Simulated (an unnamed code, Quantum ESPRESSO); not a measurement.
# LiCl (P6_3mc): zone-centre phonons, part 3 of 3

Which modes does LiCl (P6_3mc) have at the zone centre?

Quantum ESPRESSO 7.5; DFT LDA, scalar-relativistic, plane waves, GBRV ultrasoft pseudopotentials.

So far. Step 5 (Linear response at Γ): The acoustic modes at Γ come out as far as 14.1 cm⁻¹ from zero, where they should vanish, a sizeable error of basis and grid; the Born charges miss their sum rule by 0.015 e, which is good. Step 6 (Modes with the sum rule): The rule also moves an optical mode by 1.4 cm⁻¹. The relaxed cell has a = 3.800, c = 6.037 Å (conventional setting).

## 8. Sum rules set otherwise: a sum rule for molecules or wires on a crystal

This rule also removes rotations, which suits wires and not a crystal; it is tried to see the harm.

dynmat.in reads:

```
&INPUT
  fildyn = 'g.dyn'
  asr    = 'one-dim'
  lperm  = .true.
/
```

The run is started by

```
$ dynmat.x -in dynmat.in > dynmat.out
```

Output:

```text
[banner, memory and clock lines left out]
Program DYNMAT v.7.5

     Reading Dynamical Matrix from file g.dyn
     ...Force constants read
     ...epsilon and Z* read
asr rotation axis in 1D system=    3
     Acoustic Sum Rule: || Z*(ASR) - Z*(orig)|| =    1.262699E-02
     Acoustic Sum Rule: ||dyn(ASR) - dyn(orig)||=    1.157007E-01
     A direction for q was not specified:TO-LO splitting will be absent

     Polarizability (A^3 units)
     multiply by 0.647178 for Clausius-Mossotti correction
         9.747449   -0.000000    0.000000
        -0.000000    9.747449    0.000000
         0.000000   -0.000000    9.984589

     IR activities are in (D/A)^2/amu units

# mode   [cm-1]    [THz]      IR
    1     -0.00   -0.0000    0.0000
    2      0.00    0.0000    0.0000
    3      0.00    0.0000    0.0000
    4      0.00    0.0000    0.0000
    5     68.85    2.0641    0.0000
    6     93.11    2.7915    0.0000
    7    191.04    5.7273    0.0000
    8    340.03   10.1937    8.0663
    9    359.72   10.7841    0.0000
   10    363.72   10.9040    7.7055
   11    363.72   10.9040    7.7055
   12    391.16   11.7266    0.0000

Electronic dielectric permittivity tensor (relative, adimensional)
         2.622353   -0.000000    0.000000
        -0.000000    2.622353    0.000000
         0.000000   -0.000000    2.661823

 ... with zone-center polar mode contributions
         4.267735   -0.000000   -0.000000
        -0.000000    4.267735   -0.000000
        -0.000000   -0.000000    4.632651

[end of the log left out, with the tail of the file of modes that dynmat.x writes under the same name]
```

The program raised no error, yet the settings are not those of a careful run.

The fault: a sum rule for molecules or wires on a crystal; 1 optical mode is projected out to zero frequency, as if it were a rotation.

For a crystal the rule has to be 'simple' or 'crystal'.

Zone-centre frequencies as printed; negative means imaginary. Modes:

| mode | frequency (cm⁻¹) |
| --- | --- |
| 1 | 0 |
| 2 | 0 |
| 3 | 0 |
| 4 | 0 |
| 5 | 68.85 |
| 6 | 93.11 |
| 7 | 191 |
| 8 | 340 |
| 9 | 359.7 |
| 10 | 363.7 |
| 11 | 363.7 |
| 12 | 391.2 |

## 9. Modes along a direction of q (1 0 0)

A longitudinal polar mode sets up a macroscopic field that stiffens it; the term hangs on the direction from which q goes to zero.

dynmat.in reads:

```
&INPUT
  fildyn = 'g.dyn'
  asr    = 'simple'
  q(1)   = 1.0
  q(2)   = 0.0
  q(3)   = 0.0
/
```

The run is started by

```
$ dynmat.x -in dynmat.in > dynmat.out
```

Output:

```text
[banner, memory and clock lines left out]
Program DYNMAT v.7.5

     Reading Dynamical Matrix from file g.dyn
     ...Force constants read
     ...epsilon and Z* read

     Polarizability (A^3 units)
     multiply by 0.647178 for Clausius-Mossotti correction
         9.747449   -0.000000    0.000000
        -0.000000    9.747449    0.000000
         0.000000   -0.000000    9.984589

     IR activities are in (D/A)^2/amu units

# mode   [cm-1]    [THz]      IR
    1     -0.00   -0.0000    0.0000
    2      0.00    0.0000    0.0000
    3      0.00    0.0000    0.0000
    4     70.20    2.1045    0.0000
    5     70.20    2.1045    0.0000
    6    191.21    5.7322    0.0000
    7    340.56   10.2096    8.0663
    8    360.88   10.8188    0.0000
    9    360.88   10.8188    0.0000
   10    364.21   10.9186    7.7055
   11    392.37   11.7630    0.0000
   12    464.38   13.9219    7.7055

[end of the log left out, with the tail of the file of modes that dynmat.x writes under the same name]
```

This step gave:

```
highest mode moved by the LO-TO term : 464.4 cm⁻¹
```

Zone-centre frequencies as printed; negative means imaginary. Modes:

| mode | frequency (cm⁻¹) |
| --- | --- |
| 1 | 0 |
| 2 | 0 |
| 3 | 0 |
| 4 | 70.2 |
| 5 | 70.2 |
| 6 | 191.2 |
| 7 | 340.6 |
| 8 | 360.9 |
| 9 | 360.9 |
| 10 | 364.2 |
| 11 | 392.4 |
| 12 | 464.4 |

The field moves one mode, from 364 to 464 cm⁻¹; the others stay.

## 10. Modes along a direction of q (0 0 1)

dynmat.in reads:

```
&INPUT
  fildyn = 'g.dyn'
  asr    = 'simple'
  q(1)   = 0.0
  q(2)   = 0.0
  q(3)   = 1.0
/
```

The run is started by

```
$ dynmat.x -in dynmat.in > dynmat.out
```

Output:

```text
[banner, memory and clock lines left out]
Program DYNMAT v.7.5

     Reading Dynamical Matrix from file g.dyn
     ...Force constants read
     ...epsilon and Z* read

     Polarizability (A^3 units)
     multiply by 0.647178 for Clausius-Mossotti correction
         9.747449   -0.000000    0.000000
        -0.000000    9.747449    0.000000
         0.000000   -0.000000    9.984589

     IR activities are in (D/A)^2/amu units

# mode   [cm-1]    [THz]      IR
    1     -0.00   -0.0000    0.0000
    2      0.00    0.0000    0.0000
    3      0.00    0.0000    0.0000
    4     70.20    2.1045    0.0000
    5     70.20    2.1045    0.0000
    6    191.21    5.7322    0.0000
    7    360.88   10.8188    0.0000
    8    360.88   10.8188    0.0000
    9    364.21   10.9186    7.7055
   10    364.21   10.9186    7.7055
   11    392.37   11.7630    0.0000
   12    448.98   13.4601    8.0663

[end of the log left out, with the tail of the file of modes that dynmat.x writes under the same name]
```

This step gave:

```
highest mode moved by the LO-TO term : 449.0 cm⁻¹
```

Zone-centre frequencies as printed; negative means imaginary. Modes:

| mode | frequency (cm⁻¹) |
| --- | --- |
| 1 | 0 |
| 2 | 0 |
| 3 | 0 |
| 4 | 70.2 |
| 5 | 70.2 |
| 6 | 191.2 |
| 7 | 360.9 |
| 8 | 360.9 |
| 9 | 364.2 |
| 10 | 364.2 |
| 11 | 392.4 |
| 12 | 449 |

The field moves one mode, from 341 to 449 cm⁻¹; the others stay.

## 11. The LO-TO splitting (1 1 1)

dynmat.in reads:

```
&INPUT
  fildyn = 'g.dyn'
  asr    = 'simple'
  q(1)   = 1.0
  q(2)   = 1.0
  q(3)   = 1.0
/
```

The run is started by

```
$ dynmat.x -in dynmat.in > dynmat.out
```

Output:

```text
[banners, grids, parts of the stress and lines that vanish by symmetry left out]
[banner, memory and clock lines left out]
Program DYNMAT v.7.5

     Reading Dynamical Matrix from file g.dyn
     ...Force constants read
     ...epsilon and Z* read

     Polarizability (A^3 units)
     multiply by 0.647178 for Clausius-Mossotti correction
         9.747449   -0.000000    0.000000
        -0.000000    9.747449    0.000000
         0.000000   -0.000000    9.984589

     IR activities are in (D/A)^2/amu units

# mode   [cm-1]    [THz]      IR
    1     -0.00   -0.0000    0.0000
    2     -0.00   -0.0000    0.0000
[...]
11    392.37   11.7630    0.0000
   12    459.89   13.7871    7.8004

[end of the log left out, with the tail of the file of modes that dynmat.x writes under the same name]
```

This step gave:

```
highest mode moved by the LO-TO term : 459.9 cm⁻¹
```

Zone-centre frequencies as printed; negative means imaginary. Modes:

| mode | frequency (cm⁻¹) |
| --- | --- |
| 1 | 0 |
| 2 | 0 |
| 3 | 0 |
| 4 | 70.2 |
| 5 | 70.2 |
| 6 | 191.2 |
| 7 | 347.9 |
| 8 | 360.9 |
| 9 | 360.9 |
| 10 | 364.2 |
| 11 | 392.4 |
| 12 | 459.9 |

The field moves 2 modes; the highest of them now lies at 460 cm⁻¹, where the highest that moved away lay at 364.

## 12. Cross-check with the unnamed code

The same cell goes through another code, with its own cutoff. The potentials differ. Its k mesh is centred on Γ.

This step: DFT LDA, scalar-relativistic, plane waves, PseudoDojo norm-conserving pseudopotentials (unnamed code).

input.yaml reads:

```yaml
crystal:
  lattice:
    - [3.8001865272, 0.0, 0.0]
    - [-1.9000932611, 3.2910580731, 0.0]
    - [0.0, 0.0, 6.036912682]
  atoms:
    - { symbol: Li, position: [0.6666666667, 0.3333333333, 0.8789825918] }
    - { symbol: Li, position: [0.3333333333, 0.6666666667, 0.3789825918] }
    - { symbol: Cl, position: [0.6666666667, 0.3333333333, 0.4960184082] }
    - { symbol: Cl, position: [0.3333333333, 0.6666666667, 0.9960184082] }
kpoints:
  mp_grid: { grid: [6, 6, 4] }
hamiltonian:
  xc: lda
  pseudopotentials: { kind: nc, accuracy: standard }
scf:
  occupations: { method: fixed }
output:
  eigenvalues: true
phonons:
  method: dfpt
  dielectric: true
  rigid_motions: translations
```

The run is started by

```
$ dft run input.yaml --threads 4 --pin off --max-ram 8192MiB --backend cpu --events-out ev --progress --plain --runs-dir out
```

Output:

```text
Engine: dft, aarch64-unknown-linux-gnu
Pseudopotentials: kind: nc
Pseudopotential: Li, nc, valence charge 3, recommended cutoff 1006.821291 eV (normal), Li.nc.paw (PseudoDojo's, or run here from an input of PseudoDojo's; its table is named by hamiltonian.pseudopotentials.accuracy)
Pseudopotential: Cl, nc, valence charge 7, recommended cutoff 761.918815 eV (normal), Cl.nc.paw (PseudoDojo's, or run here from an input of PseudoDojo's; its table is named by hamiltonian.pseudopotentials.accuracy)
Functional definition: SPW92
  exchange = slater_x
  correlation = pw_c
Crystal: 4 atoms, lattice volume = 75.501 Å³
Basis set: ecut = 1006.821291 eV, 5455 PW (Γ), exchange–correlation on 80×80×128 points (8 copies of the dense FFT grid, shifted against one another)
Bands: 14, of which v1, the nominal top of the filled ones, is band 10 counted from 1 (9 counted from 0)
Symmetry: 12 space group operations
k-points: 47 of 144 (irreducible under 2 space group operations, time reversal used)
Non-local potential: Li, projectors of the file, l = 0: 2, l = 1: 2
Non-local potential: Cl, projectors of the file, l = 0: 2, l = 1: 2, l = 2: 2
Initial density: superposition of atomic densities (chi_scale 0.1, normalization cell, long waves kept (reshape's long-wave potential 0.00 eV rms))
Initial wavefunctions: pseudopotential atomic-orbital guess
Functional: x = slater, c = lda
SCF iter   1: F=—  HF=-1287.639567 eV  |F-HF|=—  |Δ(HF+E_count)|=         —  Δρ=3.75e-2  dr2=7.72e-1  ethr=3.10e-3  ⟨swp⟩=5.1  Hψ=3578  notcnv=0  defer=2
preconditioner: auto → Resta (q_TF=auto, 2.186 Å⁻¹)  ε∞=2.9  [insulator: Δε(μ)=5.817 eV  Ē_g=12.540 eV  n_scr=22 (ndim 8)  ℏωp=17.1 eV  f_vac=0.000  ε∞_Penn≈2.9]
SCF iter   2: F=—  HF=-1287.339137 eV  |F-HF|=—  |Δ(HF+E_count)|=   3.00e-1  Δρ=1.84e-2  dr2=2.61e-1  ethr=3.10e-3  ⟨swp⟩=1.9  Hψ=1106  notcnv=0  defer=88
SCF iter   3: F=—  HF=-1287.209875 eV  |F-HF|=—  |Δ(HF+E_count)|=   1.29e-1  Δρ=3.38e-3  dr2=3.83e-3  ethr=1.30e-3  ⟨swp⟩=2.8  Hψ=1280  notcnv=0  defer=93
SCF iter   4: F=—  HF=-1287.210757 eV  |F-HF|=—  |Δ(HF+E_count)|=   8.82e-4  Δρ=3.87e-4  dr2=1.40e-4  ethr=1.92e-5  ⟨swp⟩=2.2  Hψ=763  notcnv=0  defer=93
SCF iter   5: F=—  HF=-1287.210807 eV  |F-HF|=—  |Δ(HF+E_count)|=   4.94e-5  Δρ=7.72e-5  dr2=3.73e-6  ethr=7.02e-7  ⟨swp⟩=2.4  Hψ=1049  notcnv=0  defer=93
SCF iter   6: F=—  HF=-1287.210813 eV  |F-HF|=—  |Δ(HF+E_count)|=   5.98e-6  Δρ=1.79e-5  dr2=2.72e-7  ethr=1.87e-8  ⟨swp⟩=2.0  Hψ=1007  notcnv=0  defer=93
SCF iter   7: F=—  HF=-1287.210866 eV  |F-HF|=—  |Δ(HF+E_count)|=   5.35e-5  Δρ=3.56e-6  dr2=8.23e-9  ethr=1.36e-9  ⟨swp⟩=2.4  Hψ=1030  notcnv=0  defer=55
SCF iter   8: F=—  HF=-1287.210866 eV  |F-HF|=—  |Δ(HF+E_count)|=   1.78e-9  Δρ=5.22e-7  dr2=2.18e-10  ethr=4.11e-11  ⟨swp⟩=2.4  Hψ=1014  notcnv=0  defer=55
SCF iter   9: F=-1287.210866 eV  HF=-1287.210866 eV  |F-HF|=0.00e0  |Δ(HF+E_count)|=  1.03e-10  Δρ=1.18e-7  dr2=5.64e-12  ethr=1.00e-12  ⟨swp⟩=10.7  Hψ=5415  notcnv=0
SCF 1 converged in 9 iterations: F = -1287.210866 eV  dr2 = 5.64e-12
DFPT response loops at Γ: preconditioner auto → none (the input reference at scf.mixing.eps_inf says where Resta's filter doesn't serve); β = 0.50; Broyden in place of MSR1
── the response to a field inside a basis, on 6×6×4 k-points: an SCF that follows is theirs, and a resumed run solves both again ──
Bands: 11, of which v1, the nominal top of the filled ones, is band 10 counted from 1 (9 counted from 0)
k-points: 24 of 144 (irreducible under 4 space group operations, time reversal used)
Initial density: handed on by an earlier stage of this run
Initial wavefunctions: pseudopotential atomic-orbital guess (no wavefunctions were taken with the density)
Eigensolver: Dense (24 Hₖ)
SCF iter   1: F=—  HF=-1287.208855 eV  |F-HF|=—  |Δ(HF+E_count)|=         —  Δρ=6.88e-5  dr2=3.04e-7  ethr=1.00e-1
preconditioner: auto → Resta (q_TF=auto, 2.186 Å⁻¹)  ε∞=3.3  [insulator: Δε(μ)=6.244 eV  Ē_g=11.266 eV  n_scr=22 (ndim 8)  ℏωp=17.1 eV  f_vac=0.025  ε∞_Penn≈3.3]
SCF iter   2: F=-1287.208856 eV  HF=-1287.208856 eV  |F-HF|=1.71e-7  |Δ(HF+E_count)|=   4.60e-7  Δρ=3.54e-5  dr2=8.43e-8  ethr=1.52e-9
SCF 1 converged in 2 iterations: F = -1287.208856 eV  dr2 = 8.43e-8
DFPT response loops at Γ: mixed as the last ones told, above
SCF converged after 9 iterations
Free energy (F): -1287.210866 eV
Harris-Foulkes:  -1287.210866 eV  (|F-HF|=0.00e0)
Internal energy: -1287.210866 eV  (E = F + TS)
E sigma→0 (E₀):  -1287.210866 eV
Fermi energy:    0.176072 eV
--- Per-component energies (eV) ---
  E_band       = -227.503514
  E_kinetic    = 585.254608
  E_local      = -860.622466  (includes V_loc(G=0)·N_el)
  E_nonlocal   = -121.170615
  E_hartree    = 250.013224
  E_xc         = -331.617421
  E_vxc        = -330.991486  (∫ρ·V_xc dr)
  E_ewald      = -809.068196
  E_smearing   = -0.000000  (= −TS)
  E_closure    = 0.000000  (closes the sum)
  Σ components = -1287.210866   (vs F -1287.210866, Δ=0.00e0)
--- Band table (eV; the first three rows and the last of 47) ---
  k-point 0: bands = [... 6 lower, -0.3543, 0.0540, 0.0540, 0.1761, 6.0326, 8.2560, 9.7810, 9.7810]
  k-point 1: bands = [... 6 lower, -0.2969, -0.2827, -0.0083, -0.0083, 6.4870, 8.0561, 9.7910, 9.7910]
  k-point 2: bands = [... 6 lower, -0.1550, -0.1550, -0.1550, -0.1550, 7.3943, 7.3943, 10.0117, 10.0117]
  k-point 46: bands = [... 6 lower, -1.2164, -0.8551, -0.6739, -0.3358, 7.6717, 8.2447, 9.3271, 10.0093]
--- Phonons (Γ-DFPT): 4 representative perturbations + reference, on 47 of 144 k-points (Σ response iterations 16) ---
  k mesh reduced under 2 symmetry operations, with k and −k counted as one. Each operation leaves every solved perturbation unchanged. A smaller set is not considered because the run solves the response to a homogeneous field
  ASR residual: 3.337e-5 → 0.000e0 eV/Å²; symmetrization residual: 7.423e-7 eV/Å²
  ASR residual per site (eV/Å²): 3.34e-5 3.34e-5 2.66e-5 2.66e-5
  Γ frequencies (cm⁻¹): 0.00 0.00 0.00 70.35 70.35 191.16 339.92 360.13 360.13 363.54 363.54 391.86
  ε∞ (high-frequency dielectric tensor):
        2.618595     0.000000     0.000000
        0.000000     2.618595    -0.000000
        0.000000    -0.000000     2.658778
  ε⁰ (static dielectric tensor: ions relaxed, cell fixed):
        4.272712     0.000000     0.000000
       -0.000000     4.272712    -0.000000
        0.000000    -0.000000     4.640012
  ε⁰ − ε∞ (ionic part):
        1.654117    -0.000000     0.000000
       -0.000000     1.654117    -0.000000
        0.000000    -0.000000     1.981234
  softest optical mode at Γ: 70.35 cm⁻¹; the repairs (sum rule, projections) moved no ω² at Γ by more than (1.29 cm⁻¹)²
  Born effective charges Z* (e; rows j = field, columns β = displacement):
    site 0:
         0.98660    0.00000    0.00000
         0.00000    0.98660   -0.00000
         0.00000   -0.00000    1.00959
    site 1:
         0.98660    0.00000    0.00000
         0.00000    0.98660   -0.00000
         0.00000   -0.00000    1.00959
    site 2:
        -0.98660   -0.00000   -0.00000
        -0.00000   -0.98660    0.00000
        -0.00000    0.00000   -1.00959
    site 3:
        -0.98660   -0.00000   -0.00000
        -0.00000   -0.98660    0.00000
        -0.00000   -0.00000   -1.00959
  Z* charge neutrality: 1.030e-3 e pre-enforcement
  solved inside a basis spanned on kpoints, on 6×6×4 k-points, its susceptibility summed on 10×10×6: ε∞ is read to err by 5.1e-3, Z* by 7.8e-3 e (field_mesh: kpoints solves on kpoints); Z* is corrected for what the basis lacks
  optical modes at Γ without the LO–TO term, one row a degenerate level:
      ω (cm⁻¹)  modes    IR ((D/Å)²/amu)
         70.35      2             0.0000
        191.16      1             0.0000
        339.92      1             8.1035
        360.13      2             0.0000
        363.54      2            15.4772
        391.86      1             0.0000
  optical modes at Γ + LO–TO along q̂ = [1.0000, 0.0000, 0.0000]:
      ω (cm⁻¹)  modes    IR ((D/Å)²/amu)
         70.35      2             0.0000
        191.16      1             0.0000
        339.92      1             8.1035
        360.13      2             0.0000
        363.54      1             7.7386
        391.86      1             0.0000
        464.37      1             7.7386
  optical modes at Γ + LO–TO along q̂ = [0.0000, 1.0000, 0.0000]:
      ω (cm⁻¹)  modes    IR ((D/Å)²/amu)
         70.35      2             0.0000
        191.16      1             0.0000
        339.92      1             8.1035
        360.13      2             0.0000
        363.54      1             7.7386
        391.86      1             0.0000
        464.37      1             7.7386
  optical modes at Γ + LO–TO along q̂ = [0.0000, 0.0000, 1.0000]:
      ω (cm⁻¹)  modes    IR ((D/Å)²/amu)
         70.35      2             0.0000
        191.16      1             0.0000
        360.13      2             0.0000
        363.54      2            15.4772
        391.86      1             0.0000
        449.04      1             8.1035
```

The job ended after 33 s (4 threads; peak memory 1.1 GiB).

This step gave:

```yaml
gap_on_the_k_mesh: 5.857 eV
sum_rule_residual_before_enforcement: 3.34e-5 eV/Å²
miss_of_the_charge_sum_rule: 0.001030 e
estimated_error_of_the_dielectric_tensor: 0.005093
estimated_error_of_the_born_charges: 0.007772 e
highest_optical_zone_centre_mode_no_lo_to_term: 391.9 cm⁻¹
lowest_optical_zone_centre_mode: 70.35 cm⁻¹
mean_high_frequency_dielectric_constant: 2.632
largest_born_charge_in_size_third_of_the_trace: 0.9943 e
mean_static_dielectric_constant: 4.395
highest_mode_moved_by_the_lo_to_term: 464.4 cm⁻¹
```

Transverse modes. Lines of the infrared spectrum (strongest = 100):

| position (cm⁻¹) | label | IR intensity ((D/Å)²/amu), degenerate modes summed, relative |
| --- | --- | --- |
| 70 | E2 | 0.0 |
| 191 | B1 | 0.0 |
| 340 | A1 | 52 |
| 360 | E2 | 0.0 |
| 364 | E1 | 100 |
| 392 | B1 | 0.0 |

## 13. Side by side: QE GBRV and the unnamed code, PseudoDojo

Worked out from the results:

| Item | Value |
| --- | --- |
| root-mean-square difference | 0.55 cm⁻¹ |
| largest difference | 0.75 cm⁻¹ |

Frequencies side by side, by row:

| q (reciprocal lattice) | mode | QE GBRV (cm⁻¹) | unnamed code, PseudoDojo (cm⁻¹) |
| --- | --- | --- | --- |
| 0 0 0 | 1 | 0 | 0 |
| 0 0 0 | 2 | 0 | 0 |
| 0 0 0 | 3 | 0 | 0 |
| 0 0 0 | 4 | 70.2 | 70.35 |
| 0 0 0 | 5 | 70.2 | 70.35 |
| 0 0 0 | 6 | 191.2 | 191.2 |
| 0 0 0 | 7 | 340.6 | 339.9 |
| 0 0 0 | 8 | 360.9 | 360.1 |
| 0 0 0 | 9 | 360.9 | 360.1 |
| 0 0 0 | 10 | 364.2 | 363.5 |
| 0 0 0 | 11 | 364.2 | 363.5 |
| 0 0 0 | 12 | 392.4 | 391.9 |

The two runs side by side. Further quantities:

| quantity | QE GBRV | unnamed code, PseudoDojo |
| --- | --- | --- |
| mean ε∞ | 2.636 | 2.632 |
| largest Born charge in size (e; the first before, the second after the charge sum rule) | 0.996 | 0.994 |

At the zone centre the largest difference (acoustic modes at Γ apart) is 0.2 % of the highest mode.

## 14. What came out

```
space group after relaxation                                           : P6_3mc
volume per atom                                                        : 18.9 Å³
gap on the k-mesh                                                      : 5.85 eV
highest optical zone-centre mode (no LO-TO term)                       : 392.4 cm⁻¹
lowest optical zone-centre mode                                        : 70.2 cm⁻¹
highest mode moved by the LO-TO term                                   : 464.4 cm⁻¹
mean high-frequency dielectric constant                                : 2.64
largest Born charge in size (third of the trace)                       : 0.996 e
mean static dielectric constant                                        : 4.38
imaginary optical modes at the zone centre (no q mesh in this session) : none
largest difference from the unnamed code, PseudoDojo                             : 0.75 cm⁻¹
```

In words: At the LDA level the optical modes of LiCl (P6_3mc) at the zone centre (no LO-TO term) run from 70 to 392 cm⁻¹. Along the directions run, the highest mode that the macroscopic field moves lies at 464 cm⁻¹. Lattice motion raises the mean dielectric constant from 2.636 to 4.384. The Born charge of Li is 0.9885 e against a formal charge of +1, close to the ionic value. Of the 9 optical modes, 4 are Raman active alone, 2 are silent and 3 are both infrared and Raman active. QE GBRV and the unnamed code, PseudoDojo agree to 0.75 cm⁻¹ (0.2 % of the highest mode compared) on all solved modes but the acoustic ones at Γ, without the LO-TO term. These are harmonic frequencies at zero temperature: anharmonic shifts and linewidths and thermal expansion are left out. The LDA runs differ in the fit of the correlation energy, Perdew-Zunger in some and Perdew-Wang in others. The structure comes from a database and need not be the phase that is stable at ambient conditions.

[Host names and launcher messages were left out of these logs when they were recorded.]

[Logs are printed without paths, hosts, clocks, repeated set-up lines and the standing remarks that a program may print on its own settings, such as how far it seeks lower states.]

[Hosts, paths, dates, database ids (printed as entryN), source tags and the programs' standing remarks are cut or masked in the printed files.]
